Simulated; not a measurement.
# LiF (Fm-3m): Ag_Li, q = −1

One charge state (−1) of a substitutional impurity in LiF (Fm-3m), run in a cell of 54 host atoms with 1 Li taken out and 1 Ag put in.

Program: an electronic-structure code. Level of theory: plane-wave PAW DFT, PBEsol; relaxation and single points of a defect supercell at fixed charge in a uniform background. Results are calculated unless marked as measured.

## Step 1: Starting point

The cell holds 54 atoms: 26 Li, 27 F and 1 Ag. Cell: a = 8.499 Å, b = 8.499 Å, c = 8.499 Å, α = 60.0°, β = 60.0°, γ = 60.0°. It derives from LiF (space group Fm-3m). Nearest the centre at fractional (0.667, 0.667, 0.333): Ag51 at 0.00 Å, F28 at 2.00 Å, F34 at 2.00 Å, F32 at 2.00 Å, F44 at 2.00 Å, F46 at 2.00 Å, F50 at 2.00 Å, Li13 at 2.83 Å. The cell carries charge −1.

Screening for the image-charge correction: ε∞ = 2.09, ε0 = 9.46, from a response run on this crystal (DFPT, PBEsol) at that run's own cell.

The cell's shortest repeat is 8.5 Å.

The run is spin-polarised, with the moment locked to 1 μB.

## Step 2: Relaxing the atoms, PBEsol

Each atom starts 0.05 Å or so off its site in a random direction: a symmetric start keeps its symmetry, and would miss off-centre moves and Jahn–Teller distortions. Forces are taken at one point at (¼, ¼, ¼). The cell holds 1 electron more than the neutral one, with a uniform background that keeps it neutral on the whole. The electron count is odd, so at least one spin is unpaired; this run locks the moment at 1 μB.

File qm1_M1.relax/input.yaml:

```yaml
crystal:
  lattice:
    - [0.0, 6.00988155, 6.00988155]
    - [6.00988155, 0.0, 6.00988155]
    - [6.00988155, 6.00988155, 0.0]
  atoms:
    - { symbol: Li, position: [0.0, 0.0, 0.0] }
    - { symbol: F, position: [0.16666667, 0.16666667, 0.16666667] }
    - { symbol: Li, position: [0.0, 0.0, 0.33333333] }
    - { symbol: F, position: [0.16666667, 0.16666667, 0.5] }
    - { symbol: Li, position: [0.0, 0.0, 0.66666667] }
    - { symbol: F, position: [0.16666667, 0.16666667, 0.83333333] }
    - { symbol: Li, position: [0.0, 0.33333333, 0.0] }
    - { symbol: F, position: [0.16666667, 0.5, 0.16666667] }
    - { symbol: Li, position: [0.0, 0.33333333, 0.33333333] }
    - { symbol: F, position: [0.16666667, 0.5, 0.5] }
    - { symbol: Li, position: [0.0, 0.33333333, 0.66666667] }
    - { symbol: F, position: [0.16666667, 0.5, 0.83333333] }
    - { symbol: Li, position: [0.0, 0.66666667, 0.0] }
    - { symbol: F, position: [0.16666667, 0.83333333, 0.16666667] }
    - { symbol: Li, position: [0.0, 0.66666667, 0.33333333] }
    - { symbol: F, position: [0.16666667, 0.83333333, 0.5] }
    - { symbol: Li, position: [0.0, 0.66666667, 0.66666667] }
    - { symbol: F, position: [0.16666667, 0.83333333, 0.83333333] }
    - { symbol: Li, position: [0.33333333, 0.0, 0.0] }
    - { symbol: F, position: [0.5, 0.16666667, 0.16666667] }
    - { symbol: Li, position: [0.33333333, 0.0, 0.33333333] }
    - { symbol: F, position: [0.5, 0.16666667, 0.5] }
    - { symbol: Li, position: [0.33333333, 0.0, 0.66666667] }
    - { symbol: F, position: [0.5, 0.16666667, 0.83333333] }
    - { symbol: Li, position: [0.33333333, 0.33333333, 0.0] }
    - { symbol: F, position: [0.5, 0.5, 0.16666667] }
    - { symbol: Li, position: [0.33333333, 0.33333333, 0.33333333] }
    - { symbol: F, position: [0.5, 0.5, 0.5] }
    - { symbol: Li, position: [0.33333333, 0.33333333, 0.66666667] }
    - { symbol: F, position: [0.5, 0.5, 0.83333333] }
    - { symbol: Li, position: [0.33333333, 0.66666667, 0.0] }
    - { symbol: F, position: [0.5, 0.83333333, 0.16666667] }
    - { symbol: Li, position: [0.33333333, 0.66666667, 0.33333333] }
    - { symbol: F, position: [0.5, 0.83333333, 0.5] }
    - { symbol: Li, position: [0.33333333, 0.66666667, 0.66666667] }
    - { symbol: F, position: [0.5, 0.83333333, 0.83333333] }
    - { symbol: Li, position: [0.66666667, 0.0, 0.0] }
    - { symbol: F, position: [0.83333333, 0.16666667, 0.16666667] }
    - { symbol: Li, position: [0.66666667, 0.0, 0.33333333] }
    - { symbol: F, position: [0.83333333, 0.16666667, 0.5] }
    - { symbol: Li, position: [0.66666667, 0.0, 0.66666667] }
    - { symbol: F, position: [0.83333333, 0.16666667, 0.83333333] }
    - { symbol: Li, position: [0.66666667, 0.33333333, 0.0] }
    - { symbol: F, position: [0.83333333, 0.5, 0.16666667] }
    - { symbol: Li, position: [0.66666667, 0.33333333, 0.33333333] }
    - { symbol: F, position: [0.83333333, 0.5, 0.5] }
    - { symbol: Li, position: [0.66666667, 0.33333333, 0.66666667] }
    - { symbol: F, position: [0.83333333, 0.5, 0.83333333] }
    - { symbol: Li, position: [0.66666667, 0.66666667, 0.0] }
    - { symbol: F, position: [0.83333333, 0.83333333, 0.16666667] }
    - { symbol: Ag, position: [0.66666667, 0.66666667, 0.33333333] }
    - { symbol: F, position: [0.83333333, 0.83333333, 0.5] }
    - { symbol: Li, position: [0.66666667, 0.66666667, 0.66666667] }
    - { symbol: F, position: [0.83333333, 0.83333333, 0.83333333] }
  host:
    repeats: [3, 3, 3]
    atoms:
      - { symbol: Li, position: [0.0, 0.0, 0.0] }
      - { symbol: F, position: [0.5, 0.5, 0.5] }
total_charge: -1
basis:
  ecutwfc: 420
  xc_grid: 2
hamiltonian:
  xc: pbesol
  pseudopotentials: { kind: paw, paw: { folder: soft_1 }, xc_functional: pbe }
kpoints:
  mp_grid: { grid: [1, 1, 1], shift: [0.25, 0.25, 0.25] }
magnetization:
  spin_polarized: true
  initial_magnetization: 1
  spin_locking: { lock_magnetization: hard }
scf:
  occupations: { method: fixed }
  max_iter: 100
output:
  forces: true
  charged_corrections:
    epsilon: 2.09
    static_epsilon: 9.46
    defect_position: [0.666667, 0.666667, 0.333333]
relax:
  f_tol: 0.02
  max_steps: 80
  random_displacement: { amplitude: 0.05, seed: 1377 }
checkpoint:
  write: "../qm1_M1.relax.run"
  compress: false
  write_wavefunctions: true
  write_every: 100000
```

The run is started by

```sh
dft run input.yaml --threads 4 --pin off --max-ram 7536MiB --backend cpu --events-out ev --progress --plain --runs-dir out
```

Numbers of over 12 decimals in the logs are rounded to 6 here.

The log of the run:

```text
[... repeated set-up lines and file paths are left out, and long positions are rounded to six places ...]
Engine: dft, aarch64-unknown-linux-gnu
Pseudopotentials: kind: paw
Pseudopotential: Li, paw, valence charge 3, recommended cutoff 420 eV (normal), soft_1/Li.paw
Pseudopotential: F, paw, valence charge 7, recommended cutoff 420 eV (normal), soft_1/F.paw
Pseudopotential: Ag, paw, valence charge 19, recommended cutoff 420 eV (normal), soft_1/Ag.paw
Functional definition: PBEsol
  exchange = pbesol_x
  correlation = pbesol_c
Crystal: 54 atoms, lattice volume = 434.138 Å³
Basis set: ecut = 420 eV, 8441 PW (Γ), exchange–correlation on 120×120×120 points (8 copies of the dense FFT grid, shifted against one another)
Bands: 198, of which v1, the nominal top of the filled ones, is band 144 counted from 1 (143 counted from 0)
Symmetry: 1 space group operations
k-points: 1
Non-local potential: Li, projectors of the file, l = 0: 3, l = 1: 2, l = 2: 1
Non-local potential: F, projectors of the file, l = 0: 2, l = 1: 2, l = 2: 1
Non-local potential: Ag, projectors of the file, l = 0: 3, l = 1: 2, l = 2: 2, l = 3: 1
PAW form: soft (Blöchl's): semilocal exchange-correlation on the pseudo side does not see the compensation charge
PAW frozen core: F, regenerated for the run's functional, and the local potential with it (the file was generated under x = pbe(κ = 0.804, μ = 0.219515), c = pbe(β = 0.066725))
PAW frozen core: Ag, regenerated for the run's functional, and the local potential with it (the file was generated under x = pbe(κ = 0.804, μ = 0.219515), c = pbe(β = 0.066725))
PAW one-centre angular grid: Li, 110 points (default); XC on 64 Gauss nodes
PAW one-centre angular grid: F, 110 points (default); XC on 64 Gauss nodes
PAW one-centre angular grid: Ag, 590 points (default); XC on 64 Gauss nodes
Initial density: superposition of atomic densities (chi_scale 0.1, normalization cell, long waves kept (reshape's long-wave potential 0.70 eV rms))
Starting moments: Σ|m| = 1 μB on 54 of 54 sites
Initial wavefunctions: pseudopotential atomic-orbital guess
Functional: x = pbesol(κ = 0.804, μ = 0.123457), c = pbesol(β = 0.046)
SCF iter   1: F=—  HF=-34493.871769 eV  |F-HF|=—  |Δ(HF+E_count)|=         —  Δρ=5.81e-2 (↑5.81e-2 ↓5.81e-2)  dr2=6.18e1  dr2_m=1.03e-1  M=1.000 μB ∫|m|=1.011 μB  β_m=0.30  ethr=3.10e-3  ⟨swp⟩=5.0  Hψ=1360  notcnv=0  defer=94
preconditioner: auto → Resta (q_TF=auto, 2.546 Å⁻¹)  ε∞=2.9  [insulator: Δε(μ)=2.379 eV  Ē_g=18.761 eV  n_scr=112 (ndim 8)  ℏωp=26.1 eV  f_vac=0.000  ε∞_Penn≈2.9]
spin=Collinear: Resta preconditioning applied to the charge; magnetization (m = ρ↑ − ρ↓) channel mixes plain (no charge-response kernel on spin).
SCF iter   2: F=—  HF=-34479.747598 eV  |F-HF|=—  |Δ(HF+E_count)|=    1.41e1  Δρ=3.00e-2 (↑2.89e-2 ↓3.00e-2)  dr2=1.90e1  dr2_m=2.67e-2  M=1.000 μB ∫|m|=1.007 μB  β_m=0.45  ethr=3.10e-3  ⟨swp⟩=3.0  Hψ=723  notcnv=0  defer=98
SCF iter   3: F=—  HF=-34475.763356 eV  |F-HF|=—  |Δ(HF+E_count)|=    3.98e0  Δρ=1.01e-2 (↑9.72e-3 ↓1.01e-2)  dr2=1.05e0  dr2_m=8.67e-3  M=1.000 μB ∫|m|=1.026 μB  β_m=0.57  ethr=3.10e-3  ⟨swp⟩=3.0  Hψ=730  notcnv=0  defer=95
SCF iter   4: F=—  HF=-34475.831358 eV  |F-HF|=—  |Δ(HF+E_count)|=   6.80e-2  Δρ=4.35e-3 (↑3.75e-3 ↓4.35e-3)  dr2=2.31e-1  dr2_m=2.09e-3  M=1.000 μB ∫|m|=1.031 μB  β_m=0.60  ethr=3.66e-4  ⟨swp⟩=2.0  Hψ=704  notcnv=0  defer=104
SCF iter   5: F=—  HF=-34475.835146 eV  |F-HF|=—  |Δ(HF+E_count)|=   3.79e-3  Δρ=8.41e-4 (↑7.62e-4 ↓8.41e-4)  dr2=8.51e-3  dr2_m=3.13e-4  M=1.000 μB ∫|m|=1.035 μB  β_m=0.76  ethr=8.05e-5  ⟨swp⟩=3.0  Hψ=703  notcnv=0  defer=105
SCF iter   6: F=—  HF=-34475.840140 eV  |F-HF|=—  |Δ(HF+E_count)|=   4.99e-3  Δρ=2.92e-4 (↑2.92e-4 ↓2.90e-4)  dr2=9.62e-4  dr2_m=1.15e-5  M=1.000 μB ∫|m|=1.036 μB  β_m=0.79  ethr=2.96e-6  ⟨swp⟩=2.0  Hψ=595  notcnv=0  defer=105
SCF iter   7: F=—  HF=-34475.840268 eV  |F-HF|=—  |Δ(HF+E_count)|=   1.28e-4  Δρ=1.53e-4 (↑1.53e-4 ↓1.41e-4)  dr2=2.04e-4  dr2_m=1.61e-6  M=1.000 μB ∫|m|=1.036 μB  β_m=0.69  ethr=3.35e-7  ⟨swp⟩=2.0  Hψ=595  notcnv=0  defer=105
SCF iter   8: F=—  HF=-34475.840245 eV  |F-HF|=—  |Δ(HF+E_count)|=   2.34e-5  Δρ=3.15e-5 (↑3.02e-5 ↓3.15e-5)  dr2=1.20e-5  dr2_m=3.13e-7  M=1.000 μB ∫|m|=1.036 μB  β_m=0.83  ethr=7.10e-8  ⟨swp⟩=2.0  Hψ=503  notcnv=0  defer=105
SCF iter   9: F=-34475.840247 eV  HF=-34475.840247 eV  |F-HF|=2.04e-7  |Δ(HF+E_count)|=   2.09e-6  Δρ=5.72e-6 (↑5.72e-6 ↓5.50e-6)  dr2=4.08e-7  dr2_m=2.57e-9  M=1.000 μB ∫|m|=1.036 μB  ethr=3.48e-9  ⟨swp⟩=3.0  Hψ=978  notcnv=0
SCF 1 converged in 9 iterations: F = -34475.840247 eV  dr2 = 4.08e-7
  greatest PAW one-centre occupation: 1.001 electrons in one spin orbital (limit 2), on the Ag atom at site 50 (counted from 0), in its partial waves of l = 1
relax step   1: F+E_penalty+E_count = -34475.84024669 eV  Δ(F+E_penalty+E_count) = +0.000e0 eV  max|allowed force component| = 6.846e0 eV/Å  Δτ_max = 0.0000 Å  (9 SCF iters, dr2 threshold 1.00e-5 eV, accepted)
[... the SCF cycles and remarks between the steps are left out from here to the last step ...]
relax step   2: F+E_penalty+E_count = -34479.95242240 eV  Δ(F+E_penalty+E_count) = -4.112e0 eV  max|allowed force component| = 2.993e0 eV/Å  Δτ_max = 0.1873 Å  (6 SCF iters, dr2 threshold 1.00e-4 eV, accepted)
relax step   3: F+E_penalty+E_count = -34481.45009936 eV  Δ(F+E_penalty+E_count) = -1.498e0 eV  max|allowed force component| = 1.814e-1 eV/Å  Δτ_max = 0.1964 Å  (6 SCF iters, dr2 threshold 1.00e-4 eV, accepted)
relax step   4: F+E_penalty+E_count = -34481.49419860 eV  Δ(F+E_penalty+E_count) = -4.410e-2 eV  max|allowed force component| = 2.272e-2 eV/Å  Δτ_max = 0.0359 Å  (6 SCF iters, dr2 threshold 2.06e-6 eV, accepted)
SCF iter   1: F=—  HF=-34481.494011 eV  |F-HF|=—  |Δ(HF+E_count)|=         —  Δρ=1.83e-4 (↑1.76e-4 ↓1.83e-4)  dr2=2.60e-4  dr2_m=2.54e-6  M=1.000 μB ∫|m|=1.041 μB  β_m=0.30  ethr=1.11e-6  ⟨swp⟩=4.0  Hψ=737  notcnv=0  defer=103
SCF iter   2: F=—  HF=-34481.494051 eV  |F-HF|=—  |Δ(HF+E_count)|=   4.00e-5  Δρ=1.28e-4 (↑1.20e-4 ↓1.28e-4)  dr2=1.21e-4  dr2_m=1.29e-6  M=1.000 μB ∫|m|=1.041 μB  β_m=0.60  ethr=9.05e-8  ⟨swp⟩=2.0  Hψ=417  notcnv=0  defer=96
SCF iter   3: F=—  HF=-34481.494091 eV  |F-HF|=—  |Δ(HF+E_count)|=   4.02e-5  Δρ=2.30e-5 (↑2.23e-5 ↓2.30e-5)  dr2=6.62e-6  dr2_m=3.56e-8  M=1.000 μB ∫|m|=1.041 μB  β_m=0.59  ethr=4.22e-8  ⟨swp⟩=2.5  Hψ=470  notcnv=0  defer=92
SCF iter   4: F=—  HF=-34481.494679 eV  |F-HF|=—  |Δ(HF+E_count)|=   5.88e-4  Δρ=5.72e-6 (↑5.61e-6 ↓5.72e-6)  dr2=5.08e-7  dr2_m=1.80e-9  M=1.000 μB ∫|m|=1.041 μB  β_m=0.68  ethr=2.30e-9  ⟨swp⟩=2.0  Hψ=531  notcnv=0  defer=92
SCF iter   5: F=-34481.494679 eV  HF=-34481.494679 eV  |F-HF|=4.77e-9  |Δ(HF+E_count)|=   9.58e-9  Δρ=1.95e-6 (↑1.92e-6 ↓1.95e-6)  dr2=5.14e-8  dr2_m=1.43e-10  M=1.000 μB ∫|m|=1.041 μB  ethr=3.48e-11  ⟨swp⟩=3.0  Hψ=976  notcnv=0
SCF 5 converged in 5 iterations: F = -34481.494679 eV  dr2 = 5.14e-8
relax step   5: F+E_penalty+E_count = -34481.49467930 eV  Δ(F+E_penalty+E_count) = -4.807e-4 eV  max|allowed force component| = 9.083e-3 eV/Å  Δτ_max = 0.0030 Å  (5 SCF iters, accepted)
NSCF: frozen V_eff on 1 k-points
the band table was solved once a step of the walk had ended and its energy, with any forces and stress, was formed, with the checks that follow a solve (1865 applications of the Hamiltonian). They found nothing against the state; [...]
SCF converged after 5 iterations
Magnetization: 1.0000 μB (144.0000 up, 143.0000 down)
Absolute magnetization: 1.0541 μB (∫|ρ↑−ρ↓|, with the PAW one-centre terms)
Spin contamination: 0.0011 ħ² per cell (⟨S²⟩ above its minimum at these occupations)
Per-site moments (μB) at R_I (Å): [(0.00127877, 0.717165), (1.9091415991926945e-5, 0.823219), (0.000384888, 0.822865), [... 51 left out ...]
Free energy (F): -34481.494679 eV
Harris-Foulkes:  -34481.494679 eV  (|F-HF|=4.77e-9)
Internal energy: -34481.494679 eV  (E = F + TS)
E sigma→0 (E₀):  -34481.494679 eV
Fermi energy:    8.445269 (↑ 8.445269, ↓ 4.794605) eV
--- Per-component energies (eV) ---
  E_band       = -3305.954795
  E_kinetic    = 6305.678144
  E_local      = -20211.839809  (includes V_loc(G=0)·N_el)
  E_nonlocal   = 1902.500243
  E_hartree    = 7402.234727
  E_xc         = -2477.752763
  E_vxc        = -3198.053563  (∫ρ·V_xc dr)
  E_paw        = -9837.801871  (= ΣΔE_a)
  E_vpaw       = -2908.737112  (= ΣTr[D̂ρ^β])
  E_aug_tail   = 0.027092  (compensation charges beyond the density's cutoff)
  E_ewald      = -17566.009134
  E_core_change = 1.468692  (= ΣΔE_core)
  E_smearing   = -0.000000  (= −TS)
  E_closure    = 0.000000  (closes the sum)
  E_deformation_potential = -16.285679  (in the stress; not in F)
  Σ components = -34481.494679   (vs F -34481.494679, Δ=0.00e0)
--- Forces (eV/Å), atoms counted from 1 ---
  atom   1  Li    -0.00193549     0.00176985    -0.00500539
  atom   2  F      0.00029423     0.00084084     0.00137656
  [... 25 atoms left out ...]
  atom  28  F      0.00079343    -0.00568388    -0.00468426
  [... 3 atoms left out ...]
  atom  32  F      0.00377239    -0.00612104    -0.00260258
  [... 1 atom left out ...]
  atom  34  F      0.00338760     0.00123509     0.00461896
  atom  35  Li     0.00005927    -0.00066452    -0.00211318
  [... 8 atoms left out ...]
  atom  44  F     -0.00543804     0.00249638     0.00099254
  [... 1 atom left out ...]
  atom  46  F     -0.00254871     0.00346450     0.00908284
  atom  47  Li    -0.00137826     0.00087836    -0.00105318
  [... 2 atoms left out ...]
  atom  50  F      0.00232531     0.00568199     0.00466019
  atom  51  Ag     0.00056914     0.00039062    -0.00255190
  [... 1 atom left out ...]
  atom  53  Li    -0.00075866    -0.00044497     0.00112034
  [... 1 atom left out ...]
  max |Σ_I F_I| component: 2.95e-5 eV/Å
--- Charged-cell corrections in eV (Makov–Payne, q = -1.000 e, ε = 9.460) ---
  F (periodic)     = -34481.494679  (uncorrected; the corrections below are reported, never added to it)
  E_corr1          = +0.290309  (monopole, q²α_M/2εL)
  F Makov-Payne    = -34481.204370  (F + E_corr1; no measured alignment; for a localised charge, not one spread in a band: unchecked)
  no potential alignment in this run, which stands beside a crystal: run the host's input off dft write-host-input, and read the two finished runs by dft place-levels (neither reads a slab, a wire or a sheet, whose cell leaves a vacuum)
--- Band table (eV) ---
  k-point 0 ↑: bands = ["-83.7757", "-47.3524", "-47.3510", "-47.3505", [... 190 left out ...] "19.2748", "19.5260", "19.6003", "19.6742"]
  k-point 0 ↓: bands = ["-83.7723", "-47.3368", "-47.3352", "-47.3348", [... 190 left out ...] "19.3441", "19.5755", "19.8230", "19.8322"]
--- Relaxed structure (5 steps of the walk, 5 accepted, 0 SCFs on fresh bases) ---
  F+E_penalty+E_count = -34481.49467930 eV   max|allowed force component| = 9.083e-3 eV/Å
  atoms:
    - { symbol: Li, position: [0.006083, 0.007335, -0.006547] }
    - { symbol: F, position: [0.165902, 0.166814, 0.166713] }
    [... 25 atoms left out ...]
    - { symbol: F, position: [0.470900, 0.471392, 0.528322] }
    [... 3 atoms left out ...]
    - { symbol: F, position: [0.470646, 0.861316, 0.138171] }
    [... 1 atom left out ...]
    - { symbol: F, position: [0.470593, 0.862167, 0.529376] }
    - { symbol: Li, position: [0.333176, 0.666984, 0.666422] }
    [... 8 atoms left out ...]
    - { symbol: F, position: [0.860355, 0.471395, 0.138299] }
    [... 1 atom left out ...]
    - { symbol: F, position: [0.860857, 0.471593, 0.529739] }
    - { symbol: Li, position: [0.665953, 0.334074, 0.666515] }
    [... 2 atoms left out ...]
    - { symbol: F, position: [0.861461, 0.862671, 0.138280] }
    - { symbol: Ag, position: [0.666381, 0.667231, 0.333405] }
    [... 1 atom left out ...]
    - { symbol: Li, position: [0.665856, 0.666860, 0.666352] }
    [... 1 atom left out ...]
```

It took 39 s on 4 threads of Arm Neoverse V1, shared host; peak memory 1.3 GiB.

The steps of the relaxation:

```
step  energy less that of the first step (eV)  largest force component (eV/Å)
   1                                   0.0000                          6.8463
   2                                  -4.1122                          2.9934
   3                                  -5.6099                          0.1814
   4                                  -5.6540                          0.0227
   5                                  -5.6544                          0.0091
```

The atoms that moved most (Å, from the sites as typed, ahead of the random displacement, the mean shift of all atoms taken out):

```
atom      dx      dy      dz  length
 F50   0.003   0.001   0.348   0.348
 F46   0.005   0.347  -0.002   0.347
 F34   0.347   0.002   0.000   0.347
 F44  -0.346  -0.005  -0.006   0.346
 F32  -0.006  -0.345  -0.005   0.345
 F28  -0.005  -0.002  -0.344   0.344
 Li1   0.002   0.000   0.084   0.084
Li23   0.083   0.002   0.001   0.083
```

The largest force component ends at 0.0091 eV/Å, within the tolerance of 0.02 eV/Å. The energy fell by 5.65 eV, counted from the randomly displaced start.

Neighbours of Ag51 at the end:

```
atom  distance (Å)
 F50         2.347
 F46         2.349
 F34         2.349
 F44         2.350
 F32         2.350
 F28         2.352
Li15         2.823
Li39         2.824
Li53         2.826
Li37         2.827
Li13         2.827
 Li9         2.829
Li21         2.829
Li49         2.829
Li35         2.831
Li45         2.831
```

[end of part 1 of 2]

[Logs are printed without paths, hosts, clocks, repeated set-up lines and the standing remarks that a program may print on its own settings, such as how far it seeks lower states.]

[Hosts, paths, dates, database ids (printed as entryN), source tags and the programs' standing remarks are cut or masked in the printed files.]

[A defect's name tells the site on which it was built; relaxed atoms can leave that site.]

[For some hosts the program warned that the k-mesh of the response run may be too coarse for force constants and the static dielectric constant; such warnings are not shown here.]
